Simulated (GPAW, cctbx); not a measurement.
## Bonding in SiC as X-rays see it

Question: by how much does bonding change the X-ray structure factors of SiC, how firmly does DFT give the change, and what does a routine refinement make of it?

**Measured cell.** a = 4.3563 Å, by single crystal and powder X-ray diffraction (“High quality and wafer-scale cubic silicon carbide single crystals”, 2023, arxiv:2304.09065).

The structure was built from the zinc-blende structure type, with a starting volume within about 10 % of a database entry's, and then relaxed; it need not be the stable form. All numbers below are calculated, apart from the measured values cited.

**1. Find the equilibrium geometry**

The density hangs on the geometry, so cell and atoms are relaxed first, with the symmetry held. The cutoff is set higher than for the density because stress converges slowly with plane waves.

Settings: GPAW 26.7.0, PBE, 670 eV, 6×6×6 k-points, Fermi–Dirac width 0.05 eV, BFGS to 0.03 eV/Å.

```text
cell
1.0
     0.000000000    2.247724047    2.247724047
     2.247724047    0.000000000    2.247724047
     2.247724047    2.247724047    0.000000000
Si C
1 1
Direct
0.000000000 0.000000000 0.000000000
0.750000000 0.750000000 0.750000000
```

```console
$ OMP_NUM_THREADS=1 mpirun -n 4 gpaw python run.py > gpaw.log
```

```text
BFGS:    0      -14.901211        0.941274
BFGS:    1      -14.933871        0.691886
BFGS:    2      -14.969267        0.056635
BFGS:    3      -14.969542        0.002794
cell  3.1035 3.1035 3.1035  60.00 60.00 60.00
volume 21.137 A^3, largest force 0.000 eV/A, largest stress 0.04 GPa
```

After 3 steps the volume has changed by -6.9 % and the energy by -0.068 eV; the largest stress left is 0.04 GPa. It took 6.3 s on 4 cores of Arm Neoverse V1 (shared host), peak memory 0.63 GiB.

Relaxed structure: F-43m (no. 216), a = 4.3890 Å, b = 4.3890 Å, c = 4.3890 Å, α = 90.00°, β = 90.00°, γ = 90.00°.

| atom | mult. | x | y | z |
| --- | --- | --- | --- | --- |
| Si1 | 4 | 0 | 0 | 0 |
| C1 | 4 | 1/4 | 3/4 | 3/4 |

The relaxed a is +0.8 % from the measured value; the calculation has no thermal expansion or zero-point motion.

**2. Density and charge transfer**

X-rays see the whole electron density, so the PAW density is rebuilt with its core regions. Subtracting spherical free atoms from the same code cancels the cores and leaves the deformation density Δρ, the part due to bonding.

Settings: PBE, 550 eV, 7×7×7 k-points, Fermi–Dirac width 0.05 eV; primitive cell of 2 atoms.

```console
$ OMP_NUM_THREADS=1 mpirun -n 4 gpaw python run.py > gpaw.log
```

```text
|iter:   1|       0s |  -16.544221 | -0.15 |       |
|iter:   2|       0s |  -16.176387 | -2.19 | -0.57 |
|iter:   3|       0s |  -14.965176 | -0.84 | -0.61 |
...
|iter:   6|       0s |  -14.974016c| -5.39 | -2.69 |
|iter:   7|       1s |  -14.974021c| -6.56 | -3.27 |
|iter:   8|       1s |  -14.974021c| -8.17c| -4.14c|
```

```text
grid (36, 36, 36)  electrons 20.000  moved by bonding 0.655 e
deformation density beyond 0.5 A of the nuclei: max 0.289, min -0.153 e/A^3
atom        x       y       z   Voronoi charge  moment
Si1    0.0000  0.0000  0.0000      0.384       0.00
C 2    0.2500  0.2500  0.2500     -0.384       0.00
mean inner potential of superposed free atoms 18.953 V
total magnetic moment 0.000 muB
```

Deformation density in a plane through the shortest contact of the Si atom at the origin, in 0.01 e/Å³ (clipped at ±99); x from -1.6 to 3.5 Å, y from 2.4 down to -2.4 Å:

```text
  4   6   1   5  10   5  -1  -4  -5  -4  -4  -5  -7  -8  -7  -4
 20  23   .   .   .   2  -1  -4  -5  -5  -5  -5  -5  -6  -6  -6
 21  24   .   .   .   3  -1  -4  -5  -5  -5  -4  -5  -6  -6  -6
  5  10  11  23  25  11  -1  -4  -4  -3  -2  -1  -2  -4  -5  -5
 -3   1   8  18  19   5  -6  -3   1   0   1   7   6   0  -4  -5
 -5  -5  -6  -4   0   .  -7   6  16   8   .   9   8   1  -3  -5
 -6  -8 -13 -14   .   .   .  17  29   .   .   .   1   0  -3  -5
 -5  -6  -9 -10  -7   .  -8   6  17  12   .  20  12   3  -3  -5
 -5  -5  -5  -6  -9 -14 -12  -4   3   8  18  28  18   2  -4  -3
 -5  -5  -4  -4  -6  -8  -8  -6  -3  -1   4   9   4  -8  -4   5
 -5  -5  -5  -5  -5  -5  -6  -6  -6  -9 -13   .   .   .   5  22
 -5  -5  -5  -4  -5  -5  -6  -6  -6  -9 -13   .   .   .   5  22
 -4  -4  -3  -1  -1  -3  -5  -5  -5  -6  -7  -8 -12 -15  -6   6
```

Atoms in or within 0.15 Å of the plane: Si (2.5, -1.8), Si (0.0, 0.0), C (1.9, 0.0), C (-0.6, 1.8) Å. Dots mark points within about 0.45 Å of a nucleus; large values next to them are atomic features.

C gains most (-0.38 e) and Si loses most (+0.38 e), as electronegativity suggests. Such charges fall far short of formal ones, since overlapping free atoms already put density on their neighbours. Along the shortest contact from the Si atom at the map's origin, Si–C at 1.90 Å, Δρ is +0.25 e/Å³ at the midpoint and highest, +0.29, 1.14 Å from Si (points within 0.5 Å of a nucleus left out): a bond charge, the mark of covalency, pulled towards C. At the midpoints of other shortest contacts it is +0.03 (Si–Si, 3.10 Å) and -0.05 (C–C, 3.10 Å) e/Å³. Point values carry grid noise of about 0.01 e/Å³. The run needed 8 iterations, 4.1 s.

**3. From the density to structure factors**

The Fourier components of Δρ, added to those of the free atoms, give the static X-ray structure factors; the Mott–Bethe relation turns them into the Fourier components V of the potential that fast electrons feel.

```text
static structure factors of the conventional cell: F in electrons, V (Mott-Bethe) in volts
   h  k  l      d  |F| table  |F| free   |F| DFT   change   |V| free  |V| DFT  change %
   1  1  1  2.5340    41.475    41.551    42.329    0.778     6.804    6.479     -4.8
   0  2  0  2.1945    23.973    23.982    22.992   -0.990     2.093    2.352     12.3
   0  2  2  1.5517    41.299    41.283    41.250   -0.032     5.054    5.058      0.1
   1  3  1  1.3233    30.778    30.715    30.436   -0.279     2.921    2.954      1.1
   2  2  2  1.2670    21.151    21.039    21.316    0.277     0.954    0.935     -2.0
   0  4  0  1.0973    33.766    33.715    33.578   -0.138     3.021    3.030      0.3
   1  3  3  1.0069    25.983    25.918    26.185    0.267     1.948    1.934     -0.8
   0  4  2  0.9814    17.934    17.853    17.922    0.069     0.739    0.735     -0.5
```

The largest X-ray change is -0.99 e on 020, 4.1 % of |F|. For electrons V goes as (Z − F)/g², so a change of F counts against Z − F, which is small at low angle and wherever the atoms' terms cancel: |V| of 020 moves by +12.3 % (2.09 to 2.35 V) against -4.1 % in |F|. The last three rows change by 0.27 e or less, against 0.99 e at the top: the effect is concentrated at low angle. The tabulated Hartree–Fock atoms differ from the free DFT atoms by up to 0.11 e, so the choice of reference atom matters too.

**4. The functional ladder**

The same geometry is run with other functionals, to see whether the bonding signal is larger than the spread between approximations. Free atoms are LDA for LDA and PBE otherwise, meta-GGAs and hybrids keep PBE cores; hybrids take a coarser mesh, so PBE is repeated on it.

```csv
run,ΔF 020 (e),ΔF 111 (e),ΔF 131 (e),q(C) (e),moved (e),time
PBE,-0.990,+0.778,-0.279,-0.384,0.655,4.1 s
LDA,-0.999,+0.764,-0.273,-0.381,0.648,3.9 s
RPBE,-1.004,+0.767,-0.275,-0.392,0.659,4.2 s
r2SCAN,-1.035,+0.767,-0.309,-0.418,0.693,6 s
HSE06 4×4×4,-1.013,+0.810,-0.312,-0.413,0.699,1.8 min
PBE 4×4×4,-1.010,+0.805,-0.283,-0.393,0.671,3.8 s
PBE 300 eV,-0.928,+0.763,-0.297,-0.373,0.645,3.5 s
PBE 750 eV,-0.990,+0.779,-0.279,-0.382,0.654,4.2 s
PBE 3×3×3,-1.053,+0.860,-0.291,-0.410,0.704,3.6 s
PBE width 1.2 (unsound),-1.016,+0.691,-0.267,-0.349,0.600,4.2 s
```

At the base's settings ΔF(020) spans -1.035 to -0.990 e, a spread of 5 % of the PBE value; over the three listed reflections the spread is at most 13 %, so sign and size hold across the functionals. Like for like on the coarse mesh, ΔF(020) goes from -1.010 e (PBE) to -1.013 e (HSE06), at 29 times the time; the mesh alone moves PBE by -0.020 e. The run marked unsound (smearing far too wide) misses ΔF(020) by 0.026 e. The hybrid runs use crystal symmetry and a single coarse mesh, with no separate check of either. Times are from shared hosts.

**5. Refining ordinary atoms against data with bonding**

Routine crystallography fits spherical atoms. To see the bias, intensities are simulated from tabulated atoms plus the DFT change ΔF, so that bonding alone can misfit (724 reflections of the full sphere, merged to the counts below, to 0.5 Å, 1.5 % proportional noise plus counting noise, assumed isotropic U as listed, Δρ smeared by the mean U) and refined with cctbx over different ranges.

```
                    range  data      R1  GooF  U Si1 (true 0.0118)  U C1 (true 0.0144)  largest shift (Å)  Δρ max, min (e/Å³)
                 all data    57  0.0078  2.41               0.0117              0.0143             0.0000         0.13, -0.10
 low resolution, d > 0.84    18  0.0115  3.97               0.0112              0.0140             0.0000         0.13, -0.11
     high order, d < 0.75    38  0.0032  0.96               0.0118              0.0144             0.0000         0.02, -0.02
occupancies free, d > 0.7    24  0.0095  3.10               0.0116              0.0156             0.0000         0.12, -0.08
```

With all data GooF is 2.41, so the misfit of spherical atoms stands above the noise; the top residual peak lies 0.85 Å from C and 1.05 Å from Si, between them. No U is off by more than 3 s.u. at low resolution. Symmetry fixes every coordinate, so the shifts are zero by construction. With Si1 held at 1 and the scale free, the other occupancies refine to C1 1.046(0.017), within three s.u. of full.

**6. Answer**

Bonding moves 0.66 e in the primitive cell of SiC and changes the structure factors of the conventional cell in the table above by at most 0.99 e (020, 4.1 %). The shortest bond, Si–C, has Δρ = +0.25 e/Å³ at its midpoint, a covalent bond charge. At the base's settings ΔF(020) spans -1.035 to -0.990 e, a spread of 5 % of the PBE value; over the three listed reflections the spread is at most 13 %, so sign and size hold across the functionals. With all data GooF is 2.41, so the misfit of spherical atoms stands above the noise. Limits: static density, frozen cores, no spin–orbit coupling.

[Outputs are excerpts: Python notices, other lines and further rows are left out; steps that failed or that the build refused (PBEsol, TPSS) are not shown.]

[Logs are printed without paths, hosts, clocks, repeated set-up lines and the standing remarks that a program may print on its own settings, such as how far it seeks lower states.]
